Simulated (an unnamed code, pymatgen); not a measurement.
# Which functional reproduces the cell of ThSiO4 (Thorite)?

The experiment: a structure determination of ThSiO4 (Thorite) (doi:10.1107/S0567740878004951, 1978; from the Crystallography Open Database) gives coordinates of symmetry I4_1/amd and, in the standard setting, a = 7.1328 Å, c = 6.3188 Å; the temperature isn't stated. Of 2 other database entries left by a screen for date, conditions and known doubts (one for each paper, copies merged, outliers from papers on other subjects dropped), 2 agree within 0.3 % on the edges; their volumes differ by +0.3 to +0.4 %. The database also has entries of this formula in P2_1/c, which weren't examined. The calculations give a static lattice, without the thermal and zero-point expansion that the measured cell holds, so a cell somewhat smaller than measured can be the better one. How near does each level of theory come, and at what cost?

Main program and level: unnamed code; plane-wave DFT, scalar-relativistic, without spin-orbit coupling; levels PBEsol, r2SCAN and PBEsol-D4, program as each step says.

## 1. Set-up

The structure is tetragonal, space group I4_1/amd (No. 141). The conventional cell has a = 7.133 Å, b = 7.133 Å, c = 6.319 Å, α = 90.00°, β = 90.00°, γ = 90.00°. Th has 8 O at 2.37 to 2.47 Å nearest. Si has 4 O at 1.63 Å nearest. Nearest to O lie 1 Si at 1.63 Å and 2 Th at 2.37 to 2.47 Å. Farther neighbours and most contacts between anions are not listed.

As a file:

```cif
data_structure
_symmetry_space_group_name_H-M 'I4_1/amd:1'
_symmetry_Int_Tables_number 141
_cell_length_a 7.1328
_cell_length_b 7.1328
_cell_length_c 6.3188
_cell_angle_alpha 90.000
_cell_angle_beta 90.000
_cell_angle_gamma 90.000
_cell_volume 321.48
loop_
_atom_site_label
_atom_site_type_symbol
_atom_site_symmetry_multiplicity
_atom_site_Wyckoff_symbol
_atom_site_fract_x
_atom_site_fract_y
_atom_site_fract_z
_atom_site_occupancy
Th1 Th 4 a 0.00000 0.50000 0.25000 1
Si1 Si 4 b 0.50000 0.00000 0.25000 1
O1 O 16 h 0.50000 0.32320 0.83540 1
```

## 2. PBEsol, the base run

The work starts with PBEsol at the base settings of this series. The cutoff is 420 eV.

Contents of input.yaml:

```yaml
crystal:
  lattice:
    - [-3.5664, 3.5664, 3.1594]
    - [3.5664, -3.5664, 3.1594]
    - [3.5664, 3.5664, -3.1594]
  atoms:
    - { symbol: Th, position: [0.75, 0.25, 0.5] }
    - { symbol: Th, position: [0.0, 0.0, 0.0] }
    - { symbol: Si, position: [0.25, 0.75, 0.5] }
    - { symbol: Si, position: [0.5, 0.5, 0.0] }
    - { symbol: O, position: [0.1586, 0.3354, 0.8232] }
    - { symbol: O, position: [0.0854, 0.7622, 0.6768] }
    - { symbol: O, position: [0.5122, 0.3354, 0.1768] }
    - { symbol: O, position: [0.0854, 0.4086, 0.3232] }
    - { symbol: O, position: [0.5914, 0.9146, 0.6768] }
    - { symbol: O, position: [0.6646, 0.8414, 0.1768] }
    - { symbol: O, position: [0.2378, 0.9146, 0.3232] }
    - { symbol: O, position: [0.6646, 0.4878, 0.8232] }
kpoints:
  mp_grid: { grid: [6, 6, 6] }
scf:
  occupations: { method: fermi_dirac, width: 0.05 }
hamiltonian:
  xc: pbesol
  pseudopotentials: { kind: paw, paw: { folder: soft_1 }, xc_functional: pbe }
relax:
  f_tol: 0.01
  max_steps: 60
  cell: { stress_tol: 0.02 }
output:
  forces: true
  stress: true
```

Launch:

```
$ dft run input.yaml --threads 4 --pin off --max-ram 8192MiB --backend cpu --events-out ev --progress --plain --runs-dir out
```

Numbers of over 12 decimals in the logs are rounded to 6 here.

Output:

```text
Engine: dft, aarch64-unknown-linux-gnu
Pseudopotentials: kind: paw
Pseudopotential: Th, paw, valence charge 12, recommended cutoff 420 eV (normal), soft_1/Th.paw
Pseudopotential: Si, paw, valence charge 4, recommended cutoff 420 eV (normal), soft_1/Si.paw
Pseudopotential: O, paw, valence charge 6, recommended cutoff 420 eV (normal), soft_1/O.paw
Functional definition: PBEsol
  exchange = pbesol_x
  correlation = pbesol_c
Crystal: 12 atoms, lattice volume = 160.740 Å³
Basis set: ecut = 420 eV, 3111 PW (Γ), exchange–correlation on 80×80×80 points (8 copies of the dense FFT grid, shifted against one another)
Bands: 52, of which v1, the nominal top of the filled ones, is band 40 counted from 1 (39 counted from 0)
Symmetry: 16 space group operations
Space group: I41/amd (ITA 141), of the structure as read, at distance tolerance 5.4e-5 Å
k-points: 30 of 216
Non-local potential: Th, projectors of the file, l = 0: 3, l = 1: 2, l = 2: 2, l = 3: 3
Non-local potential: Si, projectors of the file, l = 0: 2, l = 1: 2, l = 2: 1
Non-local potential: O, projectors of the file, l = 0: 2, l = 1: 2, l = 2: 1
PAW form: soft (Blöchl's): semilocal exchange-correlation on the pseudo side does not see the compensation charge
PAW frozen core: Th, regenerated for the run's functional, and the local potential with it (the file was generated under x = pbe(κ = 0.804, μ = 0.219515), c = pbe(β = 0.066725))
PAW frozen core: Si, regenerated for the run's functional, and the local potential with it (the file was generated under x = pbe(κ = 0.804, μ = 0.219515), c = pbe(β = 0.066725))
PAW frozen core: O, regenerated for the run's functional, and the local potential with it (the file was generated under x = pbe(κ = 0.804, μ = 0.219515), c = pbe(β = 0.066725))
PAW one-centre angular grid: Th, 590 points (default); XC on 64 Gauss nodes
PAW one-centre angular grid: Si, 110 points (default); XC on 64 Gauss nodes
PAW one-centre angular grid: O, 110 points (default); XC on 64 Gauss nodes
Initial density: superposition of atomic densities (chi_scale 0.1, normalization cell, long waves kept (reshape's long-wave potential 0.01 eV rms))
Initial wavefunctions: pseudopotential atomic-orbital guess
Functional: x = pbesol(κ = 0.804, μ = 0.123457), c = pbesol(β = 0.046)
SCF iter   1: F=—  HF=-31876.561451 eV  |F-HF|=—  |Δ(HF+E_count)|=         —  Δρ=6.51e-2  dr2=1.10e1  ethr=3.10e-3  ⟨swp⟩=5.5  Hψ=6289  notcnv=0
preconditioner: auto → Resta (q_TF=auto, 2.429 Å⁻¹)  ε∞=5.6  [insulator: Δε(μ)=3.671 eV  Ē_g=11.889 eV  σ=0.050 eV  W_gap=1.00  n_scr=42 (ndim 8)  ℏωp=25.5 eV  f_vac=0.000  D(μ)=0.00/eV (n_scr^D=0)  ε∞_Penn≈5.6]
SCF iter   2: F=—  HF=-31874.253503 eV  |F-HF|=—  |Δ(HF+E_count)|=    2.31e0  Δρ=3.48e-2  dr2=2.86e0  ethr=3.10e-3  ⟨swp⟩=3.0  Hψ=3239  notcnv=0  defer=199
SCF iter   3: F=—  HF=-31873.627493 eV  |F-HF|=—  |Δ(HF+E_count)|=   6.26e-1  Δρ=1.36e-2  dr2=3.62e-1  ethr=3.10e-3  ⟨swp⟩=4.0  Hψ=2490  notcnv=0  defer=199
SCF iter   4: F=—  HF=-31873.570915 eV  |F-HF|=—  |Δ(HF+E_count)|=   5.66e-2  Δρ=4.90e-3  dr2=3.86e-2  ethr=4.52e-4  ⟨swp⟩=3.1  Hψ=2928  notcnv=0  defer=201
SCF iter   5: F=—  HF=-31873.578990 eV  |F-HF|=—  |Δ(HF+E_count)|=   8.08e-3  Δρ=1.02e-3  dr2=2.81e-3  ethr=4.82e-5  ⟨swp⟩=2.1  Hψ=2422  notcnv=0  defer=199
SCF iter   6: F=—  HF=-31873.581168 eV  |F-HF|=—  |Δ(HF+E_count)|=   2.18e-3  Δρ=2.05e-4  dr2=7.47e-5  ethr=3.52e-6  ⟨swp⟩=2.0  Hψ=2498  notcnv=0  defer=199
SCF iter   7: F=—  HF=-31873.581375 eV  |F-HF|=—  |Δ(HF+E_count)|=   2.07e-4  Δρ=3.58e-5  dr2=2.69e-6  ethr=9.33e-8  ⟨swp⟩=2.0  Hψ=2212  notcnv=0  defer=199
SCF iter   8: F=—  HF=-31873.581378 eV  |F-HF|=—  |Δ(HF+E_count)|=   3.55e-6  Δρ=8.53e-6  dr2=1.42e-7  ethr=3.37e-9  ⟨swp⟩=2.1  Hψ=2469  notcnv=0  defer=199
SCF iter   9: F=-31873.581378 eV  HF=-31873.581378 eV  |F-HF|=6.25e-9  |Δ(HF+E_count)|=   1.92e-7  Δρ=1.71e-6  dr2=5.11e-9  ethr=1.25e-10  ⟨swp⟩=4.8  Hψ=5411  notcnv=0
SCF 1 converged in 9 iterations: F = -31873.581378 eV  dr2 = 5.11e-9
  greatest PAW one-centre occupation: 0.981 electrons in one spin orbital (limit 2), on the Th atom at site 1 (counted from 0), in its partial waves of l = 0
relax step   1: F+E_penalty+E_count = -31873.58137825 eV  Δ(F+E_penalty+E_count) = +0.000e0 eV  max|allowed force component| = 3.787e-1 eV/Å  Δτ_max = 0.0000 Å  P = -0.136 GPa  Ω = 160.740 Å³  (9 SCF iters, dr2 threshold 1.00e-7 eV, accepted)
[... from here on, the SCF cycles and remarks between the steps are left out ...]
relax step   2: F+E_penalty+E_count = -31873.56354394 eV  Δ(F+E_penalty+E_count) = +1.783e-2 eV  max|allowed force component| = 1.238e-1 eV/Å  Δτ_max = 0.0208 Å  P = +4.260 GPa  Ω = 156.825 Å³  energy of the carried Pulay correction = +8.873e-3 eV  (6 SCF iters, dr2 threshold 1.20e-6 eV, rejected (line search))
relax step   3: F+E_penalty+E_count = -31873.60823932 eV  Δ(F+E_penalty+E_count) = -2.686e-2 eV  max|allowed force component| = 8.566e-2 eV/Å  Δτ_max = 0.0114 Å  P = +0.482 GPa  Ω = 159.863 Å³  energy of the carried Pulay correction = +1.969e-3 eV  (9 SCF iters, accepted)
relax step   4: F+E_penalty+E_count = -31873.60935827 eV  Δ(F+E_penalty+E_count) = -1.119e-3 eV  max|allowed force component| = 1.686e-2 eV/Å  Δτ_max = 0.0027 Å  P = +0.119 GPa  Ω = 160.080 Å³  energy of the carried Pulay correction = +1.482e-3 eV  (4 SCF iters, dr2 threshold 1.20e-6 eV, accepted)
relax step   5: F+E_penalty+E_count = -31873.60932522 eV  Δ(F+E_penalty+E_count) = +3.306e-5 eV  max|allowed force component| = 1.181e-2 eV/Å  Δτ_max = 0.0012 Å  P = -0.002 GPa  Ω = 160.177 Å³  energy of the carried Pulay correction = +1.262e-3 eV  (4 SCF iters, dr2 threshold 1.28e-7 eV, accepted)
relax step   6: F+E_penalty+E_count = -31873.60929861 eV  Δ(F+E_penalty+E_count) = +2.660e-5 eV  max|allowed force component| = 5.400e-4 eV/Å  Δτ_max = 0.0009 Å  P = +0.002 GPa  Ω = 160.206 Å³  energy of the carried Pulay correction = +1.198e-3 eV  (5 SCF iters, dr2 threshold 8.71e-9 eV, accepted)
relax step   7: F+E_penalty+E_count = -31873.60807416 eV  Δ(F+E_penalty+E_count) = +1.224e-3 eV  max|allowed force component| = 5.380e-4 eV/Å  Δτ_max = 0.0000 Å  P = -0.013 GPa  Ω = 160.206 Å³  stress off target by 3.71e-2 GPa  SCF on the basis re-selected at this cell (its energy is not comparable with the rows above)  (5 SCF iters)
relax step   8: F+E_penalty+E_count = -31873.60808501 eV  Δ(F+E_penalty+E_count) = -1.086e-5 eV  max|allowed force component| = 5.664e-6 eV/Å  Δτ_max = 0.0001 Å  P = -0.000 GPa  Ω = 160.201 Å³  energy of the carried Pulay correction = +8.521e-6 eV  (4 SCF iters, dr2 threshold 3.44e-9 eV, accepted)
relax step   9: F+E_penalty+E_count = -31873.60808114 eV  Δ(F+E_penalty+E_count) = +3.868e-6 eV  max|allowed force component| = 4.775e-6 eV/Å  Δτ_max = 0.0000 Å  P = -0.000 GPa  Ω = 160.201 Å³  stress off target by 1.03e-3 GPa  SCF on the basis re-selected at this cell (its energy is not comparable with the rows above)  (5 SCF iters)
basis re-selected at this cell: Δ(F+E_penalty+E_count) = +3.868e-6 eV, ΔP = -0.000 GPa vs the last step (what re-selecting the basis moved, of the pressure what is left beyond the Pulay correction that the steps carried, after the strain that the cell walked since its last selection, with what the two solves' SCF thresholds leave and, on support functions, any second-order correction that the steps lacked; it is no m [...]
SCF converged after 5 iterations
Free energy (F): -31873.608081 eV
Harris-Foulkes:  -31873.608081 eV  (|F-HF|=1.09e-11)
Internal energy: -31873.608081 eV  (E = F + TS)
E sigma→0 (E₀):  -31873.608081 eV
Fermi energy:    10.124756 eV
--- Per-component energies (eV) ---
  E_band       = -100.597371
  E_kinetic    = 1898.209544
  E_local      = -3819.935128  (includes V_loc(G=0)·N_el)
  E_nonlocal   = 764.750626
  E_hartree    = 1346.758435
  E_xc         = -1872.005091
  E_vxc        = -1188.433280  (∫ρ·V_xc dr)
  E_paw        = -25598.359934  (= ΣΔE_a)
  E_vpaw       = -448.712164  (= ΣTr[D̂ρ^β])
  E_aug_tail   = 0.006279  (compensation charges beyond the density's cutoff)
  E_ewald      = -4593.652449
  E_core_change = 0.619638  (= ΣΔE_core)
  E_smearing   = -0.000000  (= −TS)
  E_closure    = -0.000000  (closes the sum)
  Σ components = -31873.608081   (vs F -31873.608081, Δ=0.00e0)
--- Forces (eV/Å), atoms counted from 1 ---
  atom   1  Th     0.00000000    -0.00000000     0.00000000
  atom   2  Th     0.00000000    -0.00000000     0.00000000
  atom   3  Si    -0.00000000     0.00000000     0.00000000
  atom   4  Si     0.00000000     0.00000000     0.00000000
  atom   5  O      0.00000000     0.00000478    -0.00000171
  atom   6  O     -0.00000478    -0.00000000    -0.00000171
  atom   7  O     -0.00000000    -0.00000478    -0.00000171
  atom   8  O      0.00000478     0.00000000    -0.00000171
  atom   9  O      0.00000000    -0.00000478     0.00000171
  atom  10  O     -0.00000478    -0.00000000     0.00000171
  atom  11  O      0.00000000     0.00000478     0.00000171
  atom  12  O      0.00000478     0.00000000     0.00000171
  max |Σ_I F_I| component: 1.60e-18 eV/Å
--- Stress (GPa, compression-positive) ---
        0.000058       0.000000       0.000000
        0.000000       0.000058       0.000000
        0.000000       0.000000      -0.001028
  P = ⅓ Tr σ = -0.0003 GPa (-0.003 kbar)
--- Relaxed structure (7 steps of the walk, 6 accepted, 2 SCFs on fresh bases) ---
  F+E_penalty+E_count = -31873.60808114 eV   max|allowed force component| = 4.775e-6 eV/Å   (the final SCF, on the basis selected at the relaxed cell)
  cell:  # Å, volume = 160.2014 Å³
    - [-3.565158, 3.565158, 3.151003]
    - [3.565158, -3.565158, 3.151003]
    - [3.565158, 3.565158, -3.151003]
  atoms:
    - { symbol: Th, position: [0.75, 0.250000, 0.5] }
    - { symbol: Th, position: [-1.538813840252665e-19, -1.4026450921895025e-19, 0] }
    - { symbol: Si, position: [0.250000, 0.75, 0.5] }
    - { symbol: Si, position: [0.500000, 0.500000, 0] }
    - { symbol: O, position: [0.155825, 0.333063, 0.822763] }
    - { symbol: O, position: [0.083063, 0.760300, 0.677237] }
    - { symbol: O, position: [0.510300, 0.333063, 0.177237] }
    - { symbol: O, position: [0.083063, 0.405825, 0.322763] }
    - { symbol: O, position: [0.594175, 0.916937, 0.677237] }
    - { symbol: O, position: [0.666937, 0.844175, 0.177237] }
    - { symbol: O, position: [0.239700, 0.916937, 0.322763] }
    - { symbol: O, position: [0.666937, 0.489700, 0.822763] }
```

Run time: 34 s. Hardware: 4 threads of Arm Neoverse V1, shared host; peak memory 0.66 GiB; 2.2 min of CPU time.

The PAW files were generated with PBE; the program regenerates their frozen core and local potential for this functional.

The steps of the relaxation:

```
step  energy less that of the first step (eV)  largest force component (eV/Å)  pressure (GPa)  volume (Å³)
   1                                   0.0000                          0.3787           -0.14       160.74
   2                                   0.0178                          0.1238            4.26       156.82
   3                                  -0.0269                          0.0857            0.48       159.86
   4                                  -0.0280                          0.0169            0.12       160.08
   5                                  -0.0279                          0.0118            0.00       160.18
   6                                  -0.0279                          0.0005            0.00       160.21
  7*                                  -0.0267                          0.0005           -0.01       160.21
   8                                  -0.0267                          0.0000            0.00       160.20
  9*                                  -0.0267                          0.0000            0.00       160.20
```

Relaxation steps marked * repeat the geometry before them on a plane-wave basis chosen anew for their cell, so energy and pressure can jump there. Relaxation step 2 was tried and not accepted.

Forces are held to the 16 operations that the run works with; a distortion that breaks them can't arise in this run.

```
conventional cell, symmetrised  before  after  change
                         a (Å)   7.133  7.130  -0.0 %
                         b (Å)   7.133  7.130  -0.0 %
                         c (Å)   6.319  6.302  -0.3 %
              volume (Å³/atom)   13.40  13.35  -0.3 %
```

The atoms that moved most (Å, as changes of fractional coordinates times the final cell):

| atom | dx | dy | dz | length |
| --- | --- | --- | --- | --- |
| O10 | 0.003 | 0.000 | 0.015 | 0.015 |
| O12 | -0.003 | 0.000 | 0.015 | 0.015 |
| O8 | -0.003 | 0.000 | -0.015 | 0.015 |
| O7 | 0.000 | 0.003 | -0.015 | 0.015 |
| O5 | 0.000 | -0.003 | -0.015 | 0.015 |
| O6 | 0.003 | 0.000 | -0.015 | 0.015 |
| O11 | 0.000 | -0.003 | 0.015 | 0.015 |
| O9 | 0.000 | 0.003 | 0.015 | 0.015 |

The relaxed structure:

```xyz
12
Lattice="-3.5652 3.5652 3.1510 3.5652 -3.5652 3.1510 3.5652 3.5652 -3.1510" Properties=species:S:1:pos:R:3 pbc="T T T"
Th    0.0000    3.5652    1.5755
Th    0.0000    0.0000    0.0000
Si    3.5652    0.0000    1.5755
Si    0.0000    0.0000    3.1510
O     3.5652    2.3014   -1.0520
O     4.8289    0.0000    0.5235
O     0.0000    1.2638    2.0990
O     2.3014    0.0000    0.5235
O     3.5652    1.2638    2.6275
O     1.2638    0.0000    4.2030
O     3.5652   -1.2638    2.6275
O     2.3014    3.5652    1.0520
```

Conventional cell: a = 7.1303 Å (-0.03 %), c = 6.3020 Å (-0.27 %); volume 13.350 Å³ an atom.

PBEsol: volume error -0.3 %.

[end of part 1 of 2]

[Logs are printed without paths, hosts, clocks, repeated set-up lines and the standing remarks that a program may print on its own settings, such as how far it seeks lower states.]

[Hosts, paths, dates, database ids (printed as entryN), source tags and the programs' standing remarks are cut or masked in the printed files.]

[Quantum ESPRESSO's closing line is left out.]
